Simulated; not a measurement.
**Selenium (P3_121, 3 atoms a cell): a sound gap and some common mistakes**

Aim: a reference run on Selenium (P3_121, 3 atoms a cell), then inputs with one mistake each.

Main program and level: unnamed code; DFT, PBE, plane waves, PAW; PAW set soft_1.

### 1. The structure

The structure is trigonal, space group P3_121 (No. 152). Conventional cell: a = 4.366 Å, b = 4.366 Å, c = 4.954 Å, α = 90.00°, β = 90.00°, γ = 120.00°. Nearest to Se lie 2 Se at 2.37 Å.

The cell and positions come from the Crystallography Open Database and are kept as given unless a step says otherwise.

### 2. The sound run: PBE bands

The cheap functional maps the bands first; the places of the edges decide which points the dearer methods must see.

input.yaml

```yaml
crystal:
  lattice:
    - [4.3662, 0.0, 0.0]
    - [-2.1831, 3.781240118, 0.0]
    - [0.0, 0.0, 4.9536]
  atoms:
    - { symbol: Se, position: [0.2254, 0.0, 0.3333333333] }
    - { symbol: Se, position: [0.0, 0.2254, 0.6666666667] }
    - { symbol: Se, position: [0.7746, 0.7746, 0.0] }
kpoints:
  mp_grid: { grid: [6, 6, 6] }
  band_path:
    path:
      - [[0.0, 0.0, 0.0], [0.5, 0.0, 0.0], [0.33333333, 0.33333333, 0.0], [0.0, 0.0, 0.0], [0.0, 0.0, 0.5], [0.5, 0.0, 0.5], [0.33333333, 0.33333333, 0.5], [0.0, 0.0, 0.5]]
      - [[0.5, 0.0, 0.5], [0.5, 0.0, 0.0]]
      - [[0.33333333, 0.33333333, 0.5], [0.33333333, 0.33333333, 0.0]]
    npoints: 10
hamiltonian:
  xc: pbe
  pseudopotentials: { kind: paw, paw: { folder: soft_1 } }
scf:
  occupations: { method: fermi_dirac, width: 0.02 }
  n_extra_bands: 5
output:
  eigenvalues: true
  forces: true
  stress: true
  write_density: true
  write_potential: true
  elf: true
  volumetric_format: npy
```

Launch:

```sh
dft run input.yaml --threads 3 --pin off --max-ram 92160MiB --backend cuda --events-out ev --progress --plain --runs-dir out --devices 1 --max-vram 13GiB
```

Numbers of over 12 decimals in the logs are rounded to 6 here.

Output:

```text
scf.n_extra_bands = 5 over 24 filled bands (N_el = 48.0): the run solves 29 bands
GPUs: using 1 of 1 available (devices: 1).
Engine: dft, x86_64-unknown-linux-gnu
Pseudopotentials: kind: paw
Pseudopotential: Se, paw, valence charge 16, recommended cutoff 420 eV (normal), soft_1/Se.paw
Functional definition: PBE
  parameter kappa = 0.804
  parameter beta = 0.066725
  exchange = pbe_x(kappa = kappa, mu = beta*pi^2/3)
  correlation = pbe_c(beta = beta)
device memory: the entry about to start is reckoned to put 2.0 GiB on a device that reports 37.0 GiB free (of which the cap on the GPU budget leaves the run 13.0 GiB)
GPU FFT provider: cuFFT
GPU libraries: cuBLAS 13.8.2, cuFFT 12.4.0, cuSOLVER 12.3.4
Crystal: 3 atoms, lattice volume = 81.782 Å³
Basis set: ecut = 420 eV, 1583 PW (Γ), exchange–correlation on 60×60×72 points (8 copies of the dense FFT grid, shifted against one another)
Bands: 29, of which v1, the nominal top of the filled ones, is band 24 counted from 1 (23 counted from 0)
Symmetry: 6 space group operations
Space group: P3121 (ITA 152), of the structure as read, at distance tolerance 4.3e-5 Å
k-points: 34 of 216 (time reversal used)
Non-local potential: Se, projectors of the file, l = 0: 2, l = 1: 2, l = 2: 3, l = 3: 1
PAW form: soft (Blöchl's): semilocal exchange-correlation on the pseudo side does not see the compensation charge
PAW one-centre angular grid: Se, 590 points (default); XC on 64 Gauss nodes
Initial density: superposition of atomic densities (chi_scale 0.1, normalization cell)
Initial wavefunctions: pseudopotential atomic-orbital guess
GPU buffer pool allocated for 32400 grid points (all kernels)
GPU transforms: local potential and band sums: pruned to the plane-wave sphere, on 30×30×36
Functional: x = pbe(κ = 0.804, μ = 0.219515), c = pbe(β = 0.066725)
SCF iter   1: F=—  HF=-16407.299481 eV  |F-HF|=—  |Δ(HF+E_count)|=         —  Δρ=2.79e-2  dr2=3.91e-1  ethr=3.10e-3  ⟨swp⟩=6.4  Hψ=4056  notcnv=0
preconditioner: auto → Resta (q_TF=auto, 2.496 Å⁻¹)  ε∞=3.8  [insulator: Δε(μ)=1.127 eV  Ē_g=10.458 eV  σ=0.020 eV  W_gap=1.00  n_scr=20 (ndim 8)  ℏωp=17.4 eV  f_vac=0.063  D(μ)=0.00/eV (n_scr^D=0)  ε∞_Penn≈3.8]
SCF iter   2: F=—  HF=-16407.242950 eV  |F-HF|=—  |Δ(HF+E_count)|=   5.65e-2  Δρ=1.54e-2  dr2=1.23e-1  ethr=8.15e-4  ⟨swp⟩=2.0  Hψ=1405  notcnv=0  defer=14
SCF iter   3: F=—  HF=-16407.227597 eV  |F-HF|=—  |Δ(HF+E_count)|=   1.54e-2  Δρ=1.56e-3  dr2=1.71e-3  ethr=2.55e-4  ⟨swp⟩=2.3  Hψ=1303  notcnv=0  defer=17
SCF iter   4: F=—  HF=-16407.228540 eV  |F-HF|=—  |Δ(HF+E_count)|=   9.43e-4  Δρ=6.19e-4  dr2=2.27e-4  ethr=3.56e-6  ⟨swp⟩=2.0  Hψ=1938  notcnv=0  defer=17
SCF iter   5: F=—  HF=-16407.228689 eV  |F-HF|=—  |Δ(HF+E_count)|=   1.49e-4  Δρ=2.12e-4  dr2=4.02e-5  ethr=4.72e-7  ⟨swp⟩=2.0  Hψ=1854  notcnv=0  defer=17
SCF iter   6: F=—  HF=-16407.228764 eV  |F-HF|=—  |Δ(HF+E_count)|=   7.49e-5  Δρ=5.62e-5  dr2=2.51e-6  ethr=8.37e-8  ⟨swp⟩=2.0  Hψ=1275  notcnv=0  defer=17
SCF iter   7: F=-16407.228769 eV  HF=-16407.228769 eV  |F-HF|=8.96e-8  |Δ(HF+E_count)|=   5.49e-6  Δρ=1.15e-5  dr2=7.70e-8  ethr=2.08e-10  ⟨swp⟩=12.1  Hψ=8823  notcnv=0
SCF 1 converged in 7 iterations: F = -16407.228769 eV  dr2 = 7.70e-8
[...]
device memory: the entry about to start is reckoned to put 2.8 GiB on a device that reports 37.0 GiB free (of which the cap on the GPU budget leaves the run 13.0 GiB)
NSCF: frozen V_eff on 93 k-points, pencils in batches of 32, up to order 128
SCF converged after 7 iterations
Free energy (F): -16407.228769 eV
Harris-Foulkes:  -16407.228769 eV  (|F-HF|=8.96e-8)
Internal energy: -16407.228769 eV  (E = F + TS)
E sigma→0 (E₀):  -16407.228769 eV
Fermi energy:    7.042513 eV
--- Per-component energies (eV) ---
  E_band       = -1244.112438
  E_kinetic    = 329.271401
  E_local      = -8421.293026  (includes V_loc(G=0)·N_el)
  E_nonlocal   = -1060.724046
  E_hartree    = 4372.027495
  E_xc         = -253.942025
  E_vxc        = -269.210849  (∫ρ·V_xc dr)
  E_paw        = -6390.992800  (= ΣΔE_a)
  E_vpaw       = -566.211235  (= ΣTr[D̂ρ^β])
  E_aug_tail   = -0.001113  (compensation charges beyond the density's cutoff)
  E_ewald      = -4981.574654
  E_smearing   = -0.000000  (= −TS)
  E_closure    = 0.000000  (closes the sum)
  Σ components = -16407.228769   (vs F -16407.228769, Δ=0.00e0)
--- Forces (eV/Å), atoms counted from 1 ---
  atom   1  Se     0.40037394    -0.00000000     0.00000000
  atom   2  Se    -0.20018697     0.34673400    -0.00000000
  atom   3  Se    -0.20018697    -0.34673400    -0.00000000
  max |Σ_I F_I| component: 1.39e-16 eV/Å
--- Stress (GPa, compression-positive) ---
        2.193178       0.000000      -0.000000
        0.000000       2.193178       0.000000
       -0.000000       0.000000       3.942512
  P = ⅓ Tr σ = 2.7763 GPa (27.763 kbar)
--- Band table (eV; the first three rows and the last of 34) ---
  k-point 0: bands = [... 20 lower, 2.7573, 4.4706, 4.4706, 6.1041, 8.4023, 8.4023, 8.6786, 12.6861, ... 1 higher]
  k-point 1: bands = [... 20 lower, 2.9264, 4.4884, 4.7325, 5.9002, 8.1793, 8.1964, 8.4302, 13.3239, ... 1 higher]
  k-point 2: bands = [... 20 lower, 3.0892, 4.6725, 5.1613, 5.4261, 7.8001, 7.9124, 8.0043, 13.0129, ... 1 higher]
  k-point 33: bands = [... 20 lower, 1.5635, 5.5290, 6.2983, 6.2983, 7.5496, 9.2293, 9.2293, 13.1806, ... 1 higher]
```

It took 7.8 s on 1 × NVIDIA H100 80GB HBM3 (shared by 6 runs) with 3 threads of AMD EPYC 7R13 (Zen 3), shared host; peak memory 0.97 GiB.

This step gave:

```
pressure             : 2.776 GPa
filled bands         : 24
gap                  : 1.022 eV
valence top at       : L
conduction bottom at : H
least direct gap     : 1.211 eV
```

The gap is indirect, with the least direct gap 0.19 eV higher.

### 3. Faulty input 1

input.yaml, the sections that differ from step 2:

```yaml
kpoints:
  mp_grid: { grid: [6, 6, 6] }
  band_path:
    path:
      - [0.0, 0.0, 0.0]
      - [0.5, 0.0, 0.0]
      - [0.33333333, 0.33333333, 0.0]
      - [0.0, 0.0, 0.5]
      - [0.5, 0.0, 0.5]
      - [0.33333333, 0.33333333, 0.5]
      - [0.349999997, 0.299999997, 0.5]
    npoints: 1
scf:
  occupations: { method: fixed }
  n_extra_bands: 5
  max_iter: 2
output:
  eigenvalues: true
  forces: true
  stress: true
# crystal, hamiltonian: as in step 2
```

Output:

```text
scf.n_extra_bands = 5 over 24 filled bands (N_el = 48.0): the run solves 29 bands
GPUs: using 1 of 1 available (devices: 1).
[... 8 set-up lines left out ...]
device memory: the entry about to start is reckoned to put 2.0 GiB on a device that reports 34.5 GiB free (of which the cap on the GPU budget leaves the run 13.0 GiB)
GPU FFT provider: cuFFT
GPU libraries: cuBLAS 13.8.2, cuFFT 12.4.0, cuSOLVER 12.3.4
Crystal: 3 atoms, lattice volume = 81.782 Å³
Basis set: ecut = 420 eV, 1583 PW (Γ), exchange–correlation on 60×60×72 points (8 copies of the dense FFT grid, shifted against one another)
Bands: 29, of which v1, the nominal top of the filled ones, is band 24 counted from 1 (23 counted from 0)
[... 2 set-up lines left out ...]
k-points: 34 of 216 (time reversal used)
[... 5 set-up lines left out ...]
GPU buffer pool allocated for 32400 grid points (all kernels)
GPU transforms: local potential and band sums: pruned to the plane-wave sphere, on 30×30×36
[... 1 set-up line left out ...]
iter 1 solved again at ethr=8.10e-4 eV; its pass at ethr=3.10e-3 eV (dr2=3.89e-1 eV) is discarded
SCF iter   1: F=—  HF=-16407.300480 eV  |F-HF|=—  |Δ(HF+E_count)|=         —  Δρ=2.78e-2  dr2=3.88e-1  ethr=8.10e-4  ⟨swp⟩=5.7  Hψ=9959  notcnv=0
preconditioner: auto → Resta (q_TF=auto, 2.496 Å⁻¹)  ε∞=3.8  [insulator: Δε(μ)=1.127 eV  Ē_g=10.458 eV  n_scr=20 (ndim 8)  ℏωp=17.4 eV  f_vac=0.063  ε∞_Penn≈3.8]
SCF iter   2: F=—  HF=-16407.243779 eV  |F-HF|=—  |Δ(HF+E_count)|=   5.67e-2  Δρ=1.54e-2  dr2=1.23e-1  ethr=8.08e-4  ⟨swp⟩=5.0  Hψ=6004  notcnv=0
Error: did not converge after 2 iterations: dr2 = 1.23e-1 (threshold 1.00e-7), under the density mixer `msr1`, which `scf.mixing.algorithm: auto` chose by the deck's other keys (type `scf.mixing.algorithm: msr1` to keep it); at k-index 33, counted from 0 in this SCF's own list of k-points, the highest band that the last eigensolve's fill by count filled, 6.211033 eV, and the lowest that it left empty, 7.505105 eV, la [...]
```

It took 3.8 s on 1 × NVIDIA H100 80GB HBM3 (shared by 6 runs) with 3 threads; peak memory 0.89 GiB.

Q: What is the fault?

The run stopped without converging, so none of its numbers is a property of the system.

The program's message: “Error: did not converge after 2 iterations: dr2 = 1.23e-1 (threshold 1.00e-7), under the density mixer `msr1`, which `scf.mixing.algorithm: auto` chose by the deck's other keys (type `scf.mixing.algor …”

The fault: too few SCF iterations. The loop ends before the density is self-consistent.

### 4. Faulty input 2

Edit input.yaml of step 3 so:

```diff
@@ -25,5 +25,5 @@
 scf:
-  occupations: { method: fixed }
+  occupations: { method: fermi_dirac, width: 0.02 }
   n_extra_bands: 5
-  max_iter: 2
+  max_iter: 60
 output:
@@ -32 +32,7 @@
   stress: true
+  write_density: true
+  write_potential: true
+  elf: true
+  volumetric_format: npy
+basis:
+  ecutwfc: 60
```

Output:

```text
Warning: basis.ecutwfc = 60 eV is below the records' recommended 420 eV, and the density's cutoff is lower with it unless basis.ecutrho_ratio is high enough to keep the records' density cutoff: compare with a run at a higher cutoff
[...]
GPUs: using 1 of 1 available (devices: 1).
[...]
GPU FFT provider: cuFFT
GPU libraries: cuBLAS 13.8.2, cuFFT 12.4.0, cuSOLVER 12.3.4
Crystal: 3 atoms, lattice volume = 81.782 Å³
Basis set: ecut = 60 eV, 85 PW (Γ), exchange–correlation on 24×24×30 points (8 copies of the dense FFT grid, shifted against one another)
Bands: 29, of which v1, the nominal top of the filled ones, is band 24 counted from 1 (23 counted from 0)
[... 1 set-up line left out ...]
[...]
k-points: 34 of 216 (time reversal used)
[...]
GPU buffer pool allocated for 2160 grid points (all kernels)
GPU transforms: local potential and band sums: the whole-box path, slower on large boxes, on 12×12×15 (no pruned transform is built for box sides of 12 points)
[...]
SCF iter   1: F=—  HF=-14741.022254 eV  |F-HF|=—  |Δ(HF+E_count)|=         —  Δρ=2.07e0  dr2=2.02e3  ethr=3.10e-3  ⟨swp⟩=6.8  Hψ=6671  notcnv=0
[...]
SCF iter  11: F=-12978.425720 eV  HF=-12978.425720 eV  |F-HF|=2.34e-9  |Δ(HF+E_count)|=   2.62e-7  Δρ=1.31e-5  dr2=9.64e-8  ethr=2.08e-10  ⟨swp⟩=4.6  Hψ=5052  notcnv=0
SCF 1 converged in 11 iterations: F = -12978.425720 eV  dr2 = 9.64e-8
[...]
NSCF: frozen V_eff on 7 k-points
SCF converged after 11 iterations
Free energy (F): -12978.425720 eV
[...]
Internal energy: -12978.424271 eV  (E = F + TS)
E sigma→0 (E₀):  -12978.424995 eV
Entropy (-TS):   -0.001449 eV (-0.483 meV/atom)
Fermi energy:    0.746863 eV
[...]
--- Forces (eV/Å), atoms counted from 1 ---
  atom   1  Se     8.06493207    -0.00000000     0.00000000
  atom   2  Se    -4.03246604     6.98443605    -0.00000000
  atom   3  Se    -4.03246604    -6.98443605    -0.00000000
  max |Σ_I F_I| component: 8.88e-16 eV/Å
--- Stress (GPa, compression-positive) ---
    -1375.802385      -0.000000      -0.000000
       -0.000000   -1375.802385      -0.000000
       -0.000000       0.000000   -1717.043029
  P = ⅓ Tr σ = -1489.5493 GPa (-14895.493 kbar)
--- Band table (eV; the first three rows and the last of 34) ---
  k-point 0: bands = [... 20 lower, -7.1817, -3.4553, -0.5682, -0.5682, 1.6607, 10.6039, 13.8961, 13.8961, ... 1 higher]
  k-point 1: bands = [... 20 lower, -3.5779, -3.1033, -2.4193, -0.0845, 1.8583, 7.8266, 9.3325, 11.9158, ... 1 higher]
  k-point 2: bands = [... 20 lower, -9.4340, -7.8620, -4.8942, -3.9457, -2.8211, -0.3289, 2.1734, 12.1276, ... 1 higher]
  k-point 33: bands = [... 20 lower, -16.2661, -6.2979, -6.2979, -5.8060, -0.6262, 5.0411, 5.0411, 14.8918, ... 1 higher]
```

The job ended after 12 s (1 × NVIDIA H100 80GB HBM3 (shared by 6 runs) with 3 threads; peak memory 0.91 GiB).

It printed:

```
Fermi energy     : 0.7469 eV
pressure         : -1490 GPa
gap              : -7.879 eV
least direct gap : 0.3035 eV
```

What is wrong here?

The run ended normally, though the input holds a fault or crude settings.

The fault: cutoff far too low. The basis can't hold the pseudo-orbitals, so levels and energy are far off. The gap by band count reads -7.88 eV (the bands overlap) against 1.02 eV.

### 5. Faulty input 3

input.yaml, the sections that differ from step 4:

```yaml
kpoints:
  mp_grid: { grid: [6, 6, 6] }
scf:
  occupations: { method: fixed }
  n_extra_bands: 5
  mixing_beta: 0.3
output:
  eigenvalues: true
  forces: true
  stress: true
# crystal, hamiltonian: as in step 4
# basis: removed
```

Launch:

```sh
dft run input.yaml --threads 3 --pin off --max-ram 92160MiB --backend cpu --events-out ev --progress --plain --runs-dir out
```

Output:

```text
Error: YAML parse error: error: line 18 column 3: unknown field `mixing_beta`, expected one of max_iter, algorithm, n_extra_bands, self_checks, convergence, lower_state_search, omitted_lower_state_checks, lower_solution_reach, mixing, occupations, eigensolver, initial_density, exx
  --> <input>:18:3
   |
16 |   occupations: { method: fixed }
17 |   n_extra_bands: 5
18 |   mixing_beta: 0.3
   |   ^ unknown field `mixing_beta`, expected one of max_iter, algorithm, n_extra_bands, self_checks, convergence, lower_state_search, omitted_lower_state_checks, lower_solution_reach, mixing, occupations, eigensolver, initial_density, exx
19 | output:
20 |   eigenvalues: true
   |
```

It took 0.04 s on 3 threads; peak memory 0.027 GiB.

**Question.** What is the fault?

The run ended with an error.

The program's message: “Error: YAML parse error: error: line 18 column 3: unknown field `mixing_beta`, expected one of max_iter, algorithm, n_extra_bands, self_checks, convergence, lower_state_search, omitted_lower_state_che …”

The fault: a key or word of another program. The word belongs to another program; here the wavefunction cutoff is basis.ecutwfc, the mesh kpoints.mp_grid and the screened hybrid hse06.

### 6. What came out

| Item | Value |
| --- | --- |
| sound run | gap 1.02 eV |
| too few SCF iterations | not converged |
| cutoff far too low | converged, gap -7.88 eV |
| a key or word of another program | refused |

1 of the 3 faulty inputs ran to the end and printed a gap: a normal exit is no proof of a sound input, and warnings, forces and pressure in the log are worth a look.

[Paths, hosts, dates, memory and timing lines, banners, echoed tables and standing remarks are left out of the program output.]

[Logs are printed without paths, hosts, clocks, repeated set-up lines and the standing remarks that a program may print on its own settings, such as how far it seeks lower states.]

[Runs of the session that timed out or met a known fault of the program may be left out.]

[Cells called generated may have been cut or substituted from an entry of the Crystallography Open Database or the Materials Project.]

[Hosts, paths, dates, database ids (printed as entryN), source tags and the programs' standing remarks are cut or masked in the printed files.]
